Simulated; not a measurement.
## N_O (0) in a 54-atom cell of SrO (Fm-3m)

Wanted: the geometry of N_O at charge 0 in SrO (Fm-3m), and the states that it brings. We take a cell of 54 host atoms with 1 O taken out and 1 N put in.

Program: an electronic-structure code. Level of theory: plane-wave PAW DFT, r2SCAN; relaxation and single points of a defect supercell. Results are calculated unless marked as measured.

## 1. The starting structure

The cell holds 54 atoms: 27 Sr, 26 O and 1 N. Its edges and angles: a = 10.947 Å, b = 10.947 Å, c = 10.947 Å, α = 60.0°, β = 60.0°, γ = 60.0°. It derives from SrO (space group Fm-3m). Nearest the centre at fractional (0.667, 0.667, 0.333): N52 at 0.00 Å, Sr27 at 2.58 Å, Sr33 at 2.58 Å, Sr31 at 2.58 Å, Sr43 at 2.58 Å, Sr45 at 2.58 Å, Sr49 at 2.58 Å, O46 at 3.65 Å.

Structure file:

```xyz
54
Lattice="0.0000 7.7404 7.7404 7.7404 0.0000 7.7404 7.7404 7.7404 0.0000" Properties=species:S:1:pos:R:3 pbc="T T T"
Sr    2.5801    2.5801    2.5801
O     0.0000    0.0000    0.0000
Sr    5.1603    5.1603    2.5801
O     2.5801    2.5801    0.0000
Sr    7.7404    7.7404    2.5801
O     5.1603    5.1603    0.0000
Sr    5.1603    2.5801    5.1603
O     2.5801    0.0000    2.5801
Sr    7.7404    5.1603    5.1603
O     5.1603    2.5801    2.5801
Sr   10.3205    7.7404    5.1603
O     7.7404    5.1603    2.5801
Sr    7.7404    2.5801    7.7404
O     5.1603    0.0000    5.1603
Sr   10.3205    5.1603    7.7404
O     7.7404    2.5801    5.1603
Sr   12.9007    7.7404    7.7404
O    10.3205    5.1603    5.1603
Sr    2.5801    5.1603    5.1603
O     0.0000    2.5801    2.5801
Sr    5.1603    7.7404    5.1603
O     2.5801    5.1603    2.5801
Sr    7.7404   10.3205    5.1603
O     5.1603    7.7404    2.5801
Sr    5.1603    5.1603    7.7404
O     2.5801    2.5801    5.1603
Sr    7.7404    7.7404    7.7404
O     5.1603    5.1603    5.1603
Sr   10.3205   10.3205    7.7404
O     7.7404    7.7404    5.1603
Sr    7.7404    5.1603   10.3205
O     5.1603    2.5801    7.7404
Sr   10.3205    7.7404   10.3205
O     7.7404    5.1603    7.7404
Sr   12.9007   10.3205   10.3205
O    10.3205    7.7404    7.7404
Sr    2.5801    7.7404    7.7404
O     0.0000    5.1603    5.1603
Sr    5.1603   10.3205    7.7404
O     2.5801    7.7404    5.1603
Sr    7.7404   12.9007    7.7404
O     5.1603   10.3205    5.1603
Sr    5.1603    7.7404   10.3205
O     2.5801    5.1603    7.7404
Sr    7.7404   10.3205   10.3205
O     5.1603    7.7404    7.7404
Sr   10.3205   12.9007   10.3205
O     7.7404   10.3205    7.7404
Sr    7.7404    7.7404   12.9007
O     5.1603    5.1603   10.3205
Sr   10.3205   10.3205   12.9007
N     7.7404    7.7404   10.3205
Sr   12.9007   12.9007   12.9007
O    10.3205   10.3205   10.3205
```

Known beforehand: the electronic dielectric constant, 3.86, and the static one, 21.43, computed on the host (DFPT, PBEsol, on the r2SCAN cell), and a cell off the functional's own equilibrium shifts the ionic part.

The cell's shortest repeat is 10.9 Å.

The run is spin-polarised, with the moment locked to 1 μB.

## 2. Geometry, r2SCAN

Random displacements of about 0.05 Å break the site symmetry at the start, so that the relaxation can reach a distorted minimum if there is one. Forces are taken at one point at (¼, ¼, ¼). The electron count is odd, so at least one spin is unpaired; this run locks the moment at 1 μB.

q0_M1.relax/input.yaml reads:

```yaml
crystal:
  lattice:
    - [0.0, 2.58013597, 2.58013597]
    - [2.58013597, 0.0, 2.58013597]
    - [2.58013597, 2.58013597, 0.0]
  atoms:
    - { symbol: Sr, position: [0.5, 0.5, 0.5] }
    - { symbol: O, position: [0.0, 0.0, 0.0] }
  supercell: [3, 3, 3]
  defects: [{ substitution: { at: 51, symbol: "N" } }]
basis:
  ecutwfc: 500
  xc_grid: 2
hamiltonian:
  xc: r2scan
  pseudopotentials: { kind: paw, paw: { folder: soft_1 } }
kpoints:
  mp_grid: { grid: [1, 1, 1], shift: [0.25, 0.25, 0.25] }
magnetization:
  spin_polarized: true
  initial_magnetization: 1
  spin_locking: { lock_magnetization: hard }
scf:
  occupations: { method: fixed }
  max_iter: 100
output:
  forces: true
  charged_corrections: { epsilon: 3.86, static_epsilon: 21.43 }
relax:
  f_tol: 0.02
  max_steps: 80
  random_displacement: { amplitude: 0.05, seed: 6986 }
checkpoint:
  write: "../q0_M1.relax.run"
  compress: false
  write_wavefunctions: true
  write_every: 100000
```

Command:

```console
$ dft run input.yaml --threads 4 --pin off --max-ram 7536MiB --backend cpu --events-out ev --progress --plain --runs-dir out
```

Numbers of over 12 decimals in the logs are rounded to 6 here.

Log:

```text
[... repeated set-up lines and file paths are left out, and long positions are rounded to six places ...]
Warning: This run holds its total moment fixed (magnetization.spin_locking.lock_magnetization: hard) and mixes its density by anderson or broyden (scf.mixing.algorithm, typed or taken by auto). [...]
Engine: dft, x86_64-unknown-linux-gnu
Pseudopotentials: kind: paw
Pseudopotential: Sr, paw, valence charge 10, recommended cutoff 500 eV (meta_gga), soft_1/Sr.paw
Pseudopotential: O, paw, valence charge 6, recommended cutoff 500 eV (meta_gga), soft_1/O.paw
Pseudopotential: N, paw, valence charge 5, recommended cutoff 500 eV (meta_gga), soft_1/N.paw
Functional definition: r2SCAN
  parameter k0 = 0.174
  parameter k1 = 0.065
  parameter a1 = 4.9479
  exchange = r2scan_x(k0 = k0, k1 = k1, a1 = a1)
  correlation = r2scan_c
Crystal: 54 atoms, lattice volume = 927.516 Å³
Basis set: ecut = 500 eV, 23505 PW (Γ), exchange–correlation on 160×160×160 points (8 copies of the dense FFT grid, shifted against one another)
Bands: 270, of which v1, the nominal top of the filled ones, is band 216 counted from 1 (215 counted from 0)
Symmetry: 1 space group operations
k-points: 1
Non-local potential: Sr, projectors of the file, l = 0: 3, l = 1: 2, l = 2: 2
Non-local potential: O, projectors of the file, l = 0: 2, l = 1: 2, l = 2: 1
Non-local potential: N, projectors of the file, l = 0: 2, l = 1: 2, l = 2: 1
PAW form: soft (Blöchl's): semilocal exchange-correlation on the pseudo side does not see the compensation charge
PAW frozen core: Sr, regenerated for the run's functional (the file was generated under x = pbe(κ = 0.804, μ = 0.219515), c = pbe(β = 0.066725))
PAW frozen core: O, regenerated for the run's functional (the file was generated under x = pbe(κ = 0.804, μ = 0.219515), c = pbe(β = 0.066725))
PAW frozen core: N, regenerated for the run's functional (the file was generated under x = pbe(κ = 0.804, μ = 0.219515), c = pbe(β = 0.066725))
PAW one-centre angular grid: Sr, 302 points (default); XC on 160 Gauss nodes
PAW one-centre angular grid: O, 302 points (default); XC on 160 Gauss nodes
PAW one-centre angular grid: N, 302 points (default); XC on 160 Gauss nodes
Initial density: superposition of atomic densities (chi_scale 0.1, normalization cell, long waves kept (reshape's long-wave potential 0.13 eV rms))
Starting moments: Σ|m| = 1 μB on 54 of 54 sites
Initial wavefunctions: pseudopotential atomic-orbital guess
Functional: x = r2scan, c = r2scan; τ floored in thin density (d = 2e-4 eV/Å³)
SCF iter   1: F=—  HF=-111245.528795 eV  |F-HF|=—  |Δ(HF+E_count)|=         —  Δρ=4.08e-2 (↑3.86e-2 ↓4.08e-2)  dr2=5.65e1  dr2_τ=5.93e-1  dr2_m=6.78e-2  M=1.000 μB ∫|m|=1.065 μB  β_m=1.20  ethr=3.10e-3  ⟨swp⟩=8.0  Hψ=1910  notcnv=0  defer=108
preconditioner: auto → Resta (q_TF=auto, 2.401 Å⁻¹)  ε∞=3.2  [insulator: Δε(μ)=0.014 eV  Ē_g=16.073 eV  n_scr=180 (ndim 8)  ℏωp=23.7 eV  f_vac=0.000  ε∞_Penn≈3.2]
spin=Collinear: Resta preconditioning applied to the charge; magnetization (m = ρ↑ − ρ↓) channel mixes plain (no charge-response kernel on spin).
SCF iter   2: F=—  HF=-111240.846244 eV  |F-HF|=—  |Δ(HF+E_count)|=    4.68e0  Δρ=1.98e-2 (↑1.60e-2 ↓1.98e-2)  dr2=9.99e0  dr2_τ=3.12e-1  dr2_m=4.40e-1  M=1.000 μB ∫|m|=1.290 μB  β_m=1.20  ethr=3.10e-3  ⟨swp⟩=4.0  Hψ=775  notcnv=0  defer=108  κ⁻¹=1.0e0(r=1)
SCF iter   3: F=—  HF=-111241.924818 eV  |F-HF|=—  |Δ(HF+E_count)|=    1.08e0  Δρ=1.19e-2 (↑1.15e-2 ↓1.19e-2)  dr2=5.40e0  dr2_τ=4.13e-2  dr2_m=7.09e-3  M=1.000 μB ∫|m|=1.242 μB  β_m=1.20  ethr=2.32e-3  ⟨swp⟩=5.0  Hψ=784  notcnv=0  defer=103  κ⁻¹=3.9e-2(r=2)
SCF iter   4: F=—  HF=-111243.119199 eV  |F-HF|=—  |Δ(HF+E_count)|=    1.19e0  Δρ=6.19e-3 (↑6.19e-3 ↓6.01e-3)  dr2=1.55e0  dr2_τ=1.46e-2  dr2_m=6.35e-3  M=1.000 μB ∫|m|=1.176 μB  β_m=1.20  ethr=1.25e-3  ⟨swp⟩=2.5  Hψ=754  notcnv=0  defer=102  κ⁻¹=1.2e-2(r=3)
SCF iter   5: F=—  HF=-111243.483065 eV  |F-HF|=—  |Δ(HF+E_count)|=   3.64e-1  Δρ=2.54e-3 (↑2.30e-3 ↓2.54e-3)  dr2=1.77e-1  dr2_τ=3.46e-3  dr2_m=3.33e-3  M=1.000 μB ∫|m|=1.154 μB  β_m=1.20  ethr=3.60e-4  ⟨swp⟩=6.0  Hψ=971  notcnv=0  defer=103  κ⁻¹=3.8e-3(r=4)
SCF iter   6: F=—  HF=-111243.524653 eV  |F-HF|=—  |Δ(HF+E_count)|=   4.16e-2  Δρ=1.39e-3 (↑1.36e-3 ↓1.39e-3)  dr2=4.24e-2  dr2_τ=8.12e-4  dr2_m=1.94e-4  M=1.000 μB ∫|m|=1.150 μB  β_m=1.20  ethr=4.11e-5  ⟨swp⟩=2.5  Hψ=696  notcnv=0  defer=103  κ⁻¹=4.5e-4(r=5)
SCF iter   7: F=—  HF=-111243.539589 eV  |F-HF|=—  |Δ(HF+E_count)|=   1.49e-2  Δρ=7.01e-4 (↑7.01e-4 ↓6.69e-4)  dr2=1.05e-2  dr2_τ=2.23e-4  dr2_m=9.45e-5  M=1.000 μB ∫|m|=1.143 μB  β_m=1.20  ethr=9.83e-6  ⟨swp⟩=5.0  Hψ=687  notcnv=0  defer=105  κ⁻¹=1.2e-4(r=6)
SCF iter   8: F=—  HF=-111243.545168 eV  |F-HF|=—  |Δ(HF+E_count)|=   5.58e-3  Δρ=1.57e-4 (↑1.51e-4 ↓1.57e-4)  dr2=3.41e-4  dr2_τ=1.87e-5  dr2_m=1.95e-5  M=1.000 μB ∫|m|=1.141 μB  β_m=1.20  ethr=2.44e-6  ⟨swp⟩=3.0  Hψ=827  notcnv=0  defer=105  κ⁻¹=1.1e-5(r=7)
SCF iter   9: F=—  HF=-111243.547172 eV  |F-HF|=—  |Δ(HF+E_count)|=   2.00e-3  Δρ=1.07e-4 (↑1.03e-4 ↓1.07e-4)  dr2=1.57e-4  dr2_τ=5.34e-6  dr2_m=1.07e-6  M=1.000 μB ∫|m|=1.141 μB  β_m=1.20  ethr=7.91e-8  ⟨swp⟩=2.0  Hψ=918  notcnv=0  defer=105  κ⁻¹=1.2e-6(r=8)
SCF iter  10: F=—  HF=-111243.547303 eV  |F-HF|=—  |Δ(HF+E_count)|=   1.31e-4  Δρ=5.63e-5 (↑4.60e-5 ↓5.63e-5)  dr2=3.78e-5  dr2_τ=1.22e-6  dr2_m=1.24e-6  M=1.000 μB ∫|m|=1.141 μB  β_m=1.20  ethr=3.65e-8  ⟨swp⟩=2.0  Hψ=769  notcnv=0  defer=105  κ⁻¹=5.4e-6(r=8)
SCF iter  11: F=—  HF=-111243.547336 eV  |F-HF|=—  |Δ(HF+E_count)|=   3.32e-5  Δρ=3.31e-5 (↑1.96e-5 ↓3.31e-5)  dr2=1.32e-5  dr2_τ=1.02e-7  dr2_m=5.15e-7  M=1.000 μB ∫|m|=1.141 μB  β_m=1.20  ethr=2.32e-9  ⟨swp⟩=5.0  Hψ=1818  notcnv=0  κ⁻¹=1.6e-6(r=8)
SCF iter  12: F=—  HF=-111243.547339 eV  |F-HF|=—  |Δ(HF+E_count)|=   3.49e-6  Δρ=3.09e-5 (↑1.76e-5 ↓3.09e-5)  dr2=1.14e-5  dr2_τ=4.20e-8  dr2_m=4.11e-7  M=1.000 μB ∫|m|=1.141 μB  β_m=1.20  ethr=2.32e-9  ⟨swp⟩=4.5  Hψ=1440  notcnv=0  κ⁻¹=4.5e-7(r=8)
SCF iter  13: F=—  HF=-111243.547344 eV  |F-HF|=—  |Δ(HF+E_count)|=   4.21e-6  Δρ=2.83e-5 (↑1.58e-5 ↓2.83e-5)  dr2=9.62e-6  dr2_τ=2.34e-8  dr2_m=3.48e-7  M=1.000 μB ∫|m|=1.141 μB  β_m=1.20  ethr=2.32e-9  ⟨swp⟩=5.0  Hψ=1656  notcnv=0  κ⁻¹=1.8e-6(r=8)
SCF iter  14: F=—  HF=-111243.547351 eV  |F-HF|=—  |Δ(HF+E_count)|=   7.56e-6  Δρ=2.35e-5 (↑1.36e-5 ↓2.35e-5)  dr2=6.95e-6  dr2_τ=2.49e-8  dr2_m=2.28e-7  M=1.000 μB ∫|m|=1.141 μB  β_m=1.20  ethr=2.23e-9  ⟨swp⟩=5.5  Hψ=1898  notcnv=0  κ⁻¹=2.5e-6(r=8)
[...]
SCF iter   1: F=—  HF=-111244.007816 eV  |F-HF|=—  |Δ(HF+E_count)|=         —  Δρ=6.85e-5 (↑4.37e-5 ↓6.85e-5)  dr2=6.34e-5  dr2_τ=1.57e-4  dr2_m=7.83e-6  M=1.000 μB ∫|m|=1.123 μB  β_m=1.20  ethr=1.24e-7  ⟨swp⟩=5.0  Hψ=1336  notcnv=0  defer=105
SCF iter   2: F=—  HF=-111244.009673 eV  |F-HF|=—  |Δ(HF+E_count)|=   1.86e-3  Δρ=3.11e-5 (↑3.11e-5 ↓2.99e-5)  dr2=2.37e-5  dr2_τ=3.81e-7  dr2_m=2.25e-7  M=1.000 μB ∫|m|=1.123 μB  β_m=1.20  ethr=1.47e-8  ⟨swp⟩=2.0  Hψ=1008  notcnv=0  defer=102  κ⁻¹=1.0e0(r=1)
SCF iter   3: F=—  HF=-111244.009671 eV  |F-HF|=—  |Δ(HF+E_count)|=   2.32e-6  Δρ=2.15e-5 (↑1.85e-5 ↓2.15e-5)  dr2=9.21e-6  dr2_τ=1.34e-7  dr2_m=1.22e-7  M=1.000 μB ∫|m|=1.123 μB  β_m=1.20  ethr=5.51e-9  ⟨swp⟩=2.0  Hψ=767  notcnv=0  defer=102  κ⁻¹=2.5e-2(r=2)
SCF iter   4: F=—  HF=-111244.009672 eV  |F-HF|=—  |Δ(HF+E_count)|=   7.24e-7  Δρ=1.52e-5 (↑9.39e-6 ↓1.52e-5)  dr2=2.82e-6  dr2_τ=2.15e-8  dr2_m=1.19e-7  M=1.000 μB ∫|m|=1.123 μB  β_m=1.20  ethr=2.14e-9  ⟨swp⟩=2.5  Hψ=768  notcnv=0  defer=102  κ⁻¹=2.4e-3(r=3)
SCF iter   5: F=—  HF=-111244.009672 eV  |F-HF|=—  |Δ(HF+E_count)|=   7.62e-7  Δρ=1.50e-5 (↑8.42e-6 ↓1.50e-5)  dr2=2.61e-6  dr2_τ=1.10e-8  dr2_m=1.06e-7  M=1.000 μB ∫|m|=1.123 μB  β_m=1.20  ethr=6.55e-10  ⟨swp⟩=2.5  Hψ=768  notcnv=0  defer=102  κ⁻¹=3.9e-4(r=4)
SCF iter   6: F=—  HF=-111244.009673 eV  |F-HF|=—  |Δ(HF+E_count)|=   6.93e-7  Δρ=1.45e-5 (↑8.12e-6 ↓1.45e-5)  dr2=2.49e-6  dr2_τ=7.48e-9  dr2_m=9.48e-8  M=1.000 μB ∫|m|=1.123 μB  β_m=1.20  ethr=6.07e-10  ⟨swp⟩=2.5  Hψ=768  notcnv=0  defer=102  κ⁻¹=7.6e-5(r=5)
SCF iter   7: F=—  HF=-111244.009674 eV  |F-HF|=—  |Δ(HF+E_count)|=   1.23e-6  Δρ=1.28e-5 (↑7.35e-6 ↓1.28e-5)  dr2=2.09e-6  dr2_τ=5.43e-9  dr2_m=6.88e-8  M=1.000 μB ∫|m|=1.123 μB  β_m=1.20  ethr=5.78e-10  ⟨swp⟩=3.0  Hψ=848  notcnv=0  defer=102  κ⁻¹=2.7e-5(r=6)
SCF iter   8: F=—  HF=-111244.009677 eV  |F-HF|=—  |Δ(HF+E_count)|=   2.48e-6  Δρ=3.78e-6 (↑3.13e-6 ↓3.78e-6)  dr2=3.36e-7  dr2_τ=3.59e-9  dr2_m=6.11e-9  M=1.000 μB ∫|m|=1.123 μB  β_m=1.20  ethr=4.86e-10  ⟨swp⟩=4.5  Hψ=1282  notcnv=0  defer=102  κ⁻¹=1.0e-5(r=7)
SCF iter   9: F=-111244.009677 eV  HF=-111244.009677 eV  |F-HF|=1.83e-8  |Δ(HF+E_count)|=   1.59e-8  Δρ=2.21e-6 (↑2.02e-6 ↓2.21e-6)  dr2=7.79e-8  dr2_τ=1.71e-9  dr2_m=1.11e-9  M=1.000 μB ∫|m|=1.123 μB  ethr=2.32e-11  ⟨swp⟩=3.0  Hψ=2339  notcnv=0
SCF 9 converged in 9 iterations: F = -111244.009677 eV  dr2 = 7.79e-8
relax step   9: F+E_penalty+E_count = -111244.00967685 eV  Δ(F+E_penalty+E_count) = -9.072e-5 eV  max|allowed force component| = 3.842e-3 eV/Å  Δτ_max = 0.0014 Å  (9 SCF iters, accepted)
NSCF: frozen V_eff on 1 k-points
the search or the solves at the SCF's close seem to have found levels that the self-consistency loop had missed (the run counts 1). By its estimate they hold under 1e-12 electrons; where the run keeps them, the occupations were computed again with them
iter 1 solved again at ethr=1.81e-11 eV; its pass at ethr=3.10e-3 eV (dr2=7.80e-8 eV) is discarded
SCF iter   1: F=—  HF=-111244.009677 eV  |F-HF|=—  |Δ(HF+E_count)|=         —  Δρ=2.21e-6 (↑2.02e-6 ↓2.21e-6)  dr2=7.79e-8  dr2_τ=1.71e-9  dr2_m=1.11e-9  M=1.000 μB ∫|m|=1.123 μB  β_m=1.20  ethr=1.81e-11  ⟨swp⟩=1.0  Hψ=1502  notcnv=0
SCF iter   2: F=-111244.009677 eV  HF=-111244.009677 eV  |F-HF|=1.66e-8  |Δ(HF+E_count)|=   1.08e-8  Δρ=1.82e-6 (↑1.53e-6 ↓1.82e-6)  dr2=4.61e-8  dr2_τ=9.28e-10  dr2_m=7.53e-10  M=1.000 μB ∫|m|=1.123 μB  ethr=1.81e-11  ⟨swp⟩=3.5  Hψ=1143  notcnv=0
SCF 10 converged in 2 iterations: F = -111244.009677 eV  dr2 = 4.61e-8
NSCF: frozen V_eff on 1 k-points
the band table was solved once a step of the walk had ended and its energy, with any forces and stress, was formed, with the checks that follow a solve (1933 applications of the Hamiltonian). They found nothing against the state; [...]
SCF converged after 2 iterations
Stability not checked: this state was not tested for a lower state beside it, because the mixer in use, unlike msr1, does not test its closes by its own steps (another_mixer; see scf.mixing.algorithm and scf.lower_state_search)
Magnetization: 1.0000 μB (216.0000 up, 215.0000 down)
Absolute magnetization: 1.1221 μB (∫|ρ↑−ρ↓|, with the PAW one-centre terms)
Spin contamination: 0.0059 ħ² per cell (⟨S²⟩ above its minimum at these occupations)
Per-site moments (μB) at R_I (Å): [(-8.619989858966935e-6, 1.057633), (0.016831, 1.053009), (-8.655258365037404e-6, 1.057582), [... 51 left out ...]
Free energy (F): -111244.009677 eV
Harris-Foulkes:  -111244.009677 eV  (|F-HF|=1.66e-8)
Internal energy: -111244.009677 eV  (E = F + TS)
E sigma→0 (E₀):  -111244.009677 eV
Fermi energy:    8.206355 (↑ 7.857458, ↓ 8.206355) eV
--- Per-component energies (eV) ---
  E_band       = -1910.685920
  E_kinetic    = 10910.107659
  E_local      = -23806.137040  (includes V_loc(G=0)·N_el)
  E_nonlocal   = 7659.771625
  E_hartree    = 6340.713473
  E_xc         = -6415.548091
  E_vxc        = -7426.576882  (∫ρ·V_xc dr)
  E_paw        = -77625.376250  (= ΣΔE_a)
  E_vpaw       = -2354.130873  (= ΣTr[D̂ρ^β])
  E_aug_tail   = 0.007352  (compensation charges beyond the density's cutoff)
  E_vtau       = 424.844956  (kinetic-family band-sum trace: ∫τ·v_τ [+ j·A + Jᵃ·Aᵃ] dr)
  E_ewald      = -28302.745393
  E_core_change = -4.803011  (= ΣΔE_core)
  E_smearing   = -0.000000  (= −TS)
  E_closure    = -0.000000  (closes the sum)
  Σ components = -111244.009677   (vs F -111244.009677, Δ=0.00e0)
--- Forces (eV/Å), atoms counted from 1 ---
  atom   1  Sr    -0.00029849    -0.00037316     0.00127237
  atom   2  O      0.00126062     0.00087071    -0.00146842
  [... 24 atoms left out ...]
  atom  27  Sr    -0.00384009    -0.00274336     0.00295952
  [... 3 atoms left out ...]
  atom  31  Sr     0.00255053     0.00077718    -0.00122550
  [... 1 atom left out ...]
  atom  33  Sr    -0.00119198    -0.00339060     0.00276563
  [... 2 atoms left out ...]
  atom  36  O      0.00160544     0.00055713    -0.00285609
  [... 6 atoms left out ...]
  atom  43  Sr     0.00199433     0.00231238    -0.00254521
  [... 1 atom left out ...]
  atom  45  Sr    -0.00264801    -0.00197234     0.00273108
  [... 2 atoms left out ...]
  atom  48  O      0.00023993     0.00009751    -0.00168120
  atom  49  Sr     0.00367313     0.00285687    -0.00271480
  [... 2 atoms left out ...]
  atom  52  N     -0.00013221     0.00297016    -0.00183433
  [... 1 atom left out ...]
  atom  54  O     -0.00073972    -0.00010797    -0.00113639
  max |Σ_I F_I| component: 4.04e-3 eV/Å
--- Band table (eV) ---
  k-point 0 ↑: bands = ["-25.8752", "-25.8591", "-25.8100", "-25.7777", [... 262 left out ...] "15.4895", "15.5338", "15.5387", "15.6563"]
  k-point 0 ↓: bands = ["-25.8586", "-25.8336", "-25.7988", "-25.7766", [... 262 left out ...] "15.5056", "15.5351", "15.5420", "15.7083"]
--- Relaxed structure (9 steps of the walk, 7 accepted, 0 SCFs on fresh bases) ---
  F+E_penalty+E_count = -111244.00967685 eV   max|allowed force component| = 3.842e-3 eV/Å
  atoms:
    - { symbol: Sr, position: [0.166571, 0.166137, 0.166809] }
    - { symbol: O, position: [-0.002070, -0.002507, 0.001926] }
    [... 24 atoms left out ...]
    - { symbol: Sr, position: [0.500137, 0.499713, 0.499101] }
    [... 3 atoms left out ...]
    - { symbol: Sr, position: [0.495672, 0.836420, 0.163311] }
    [... 1 atom left out ...]
    - { symbol: Sr, position: [0.496321, 0.837044, 0.503599] }
    [... 2 atoms left out ...]
    - { symbol: O, position: [0.333524, 0.666450, 0.666504] }
    [... 6 atoms left out ...]
    - { symbol: Sr, position: [0.836869, 0.495241, 0.163302] }
    [... 1 atom left out ...]
    - { symbol: Sr, position: [0.837492, 0.495857, 0.503607] }
    [... 2 atoms left out ...]
    - { symbol: O, position: [0.666891, 0.333047, 0.666552] }
    - { symbol: Sr, position: [0.833031, 0.832599, 0.167795] }
    [... 2 atoms left out ...]
    - { symbol: N, position: [0.666572, 0.666191, 0.333436] }
    [... 1 atom left out ...]
    - { symbol: O, position: [0.666575, 0.666143, 0.668620] }
```

Run time: 8.4 min. Hardware: 4 threads of Intel Xeon Platinum 8259CL at 2.50GHz (Skylake/Cascade Lake), shared host; peak memory 3.9 GiB; 33 min of CPU time.

Relaxation path:

| step | energy less that of the first step (eV) | largest force component (eV/Å) |
| --- | --- | --- |
| 1 | 0.0000 | 0.7593 |
| 2 | 0.6163 | 1.2867 |
| 3 | -0.4458 | 0.1727 |
| 4 | -0.3244 | 0.4715 |
| 5 | -0.4564 | 0.0373 |
| 6 | -0.4601 | 0.0397 |
| 7 | -0.4617 | 0.0235 |
| 8 | -0.4622 | 0.0115 |
| 9 | -0.4623 | 0.0038 |

Relaxation steps 2, 4 were tried and not accepted.

The atoms that moved most (Å, from the sites as typed, ahead of the random displacement, the mean shift of all atoms taken out):

| atom | dx | dy | dz | length |
| --- | --- | --- | --- | --- |
| Sr45 | -0.001 | 0.060 | 0.005 | 0.060 |
| Sr43 | -0.060 | 0.001 | -0.005 | 0.060 |
| Sr31 | 0.001 | -0.060 | -0.005 | 0.060 |
| Sr33 | 0.060 | -0.001 | 0.005 | 0.060 |
| O30 | 0.002 | 0.001 | 0.031 | 0.031 |
| O2 | -0.001 | -0.001 | -0.031 | 0.031 |
| O12 | 0.001 | 0.023 | -0.001 | 0.023 |
| O20 | 0.000 | -0.023 | 0.001 | 0.023 |

The largest force component ends at 0.0038 eV/Å, within the tolerance of 0.02 eV/Å. The energy fell by 0.46 eV, counted from the randomly displaced start.

Neighbours of N52 at the end:

| atom | distance (Å) |
| --- | --- |
| Sr49 | 2.577 |
| Sr27 | 2.577 |
| Sr33 | 2.640 |
| Sr31 | 2.640 |
| Sr43 | 2.640 |
| Sr45 | 2.640 |
| O36 | 3.646 |
| O14 | 3.646 |
| O38 | 3.646 |
| O48 | 3.647 |
| O34 | 3.660 |
| O40 | 3.660 |
| O16 | 3.660 |
| O46 | 3.660 |
| O50 | 3.669 |
| O54 | 3.669 |

(Continued in part 2 of 2.)

[Logs are printed without paths, hosts, clocks, repeated set-up lines and the standing remarks that a program may print on its own settings, such as how far it seeks lower states.]

[Hosts, paths, dates, database ids (printed as entryN), source tags and the programs' standing remarks are cut or masked in the printed files.]

[A defect's name tells the site on which it was built; relaxed atoms can leave that site.]

[For some hosts the program warned that the k-mesh of the response run may be too coarse for force constants and the static dielectric constant; such warnings are not shown here.]
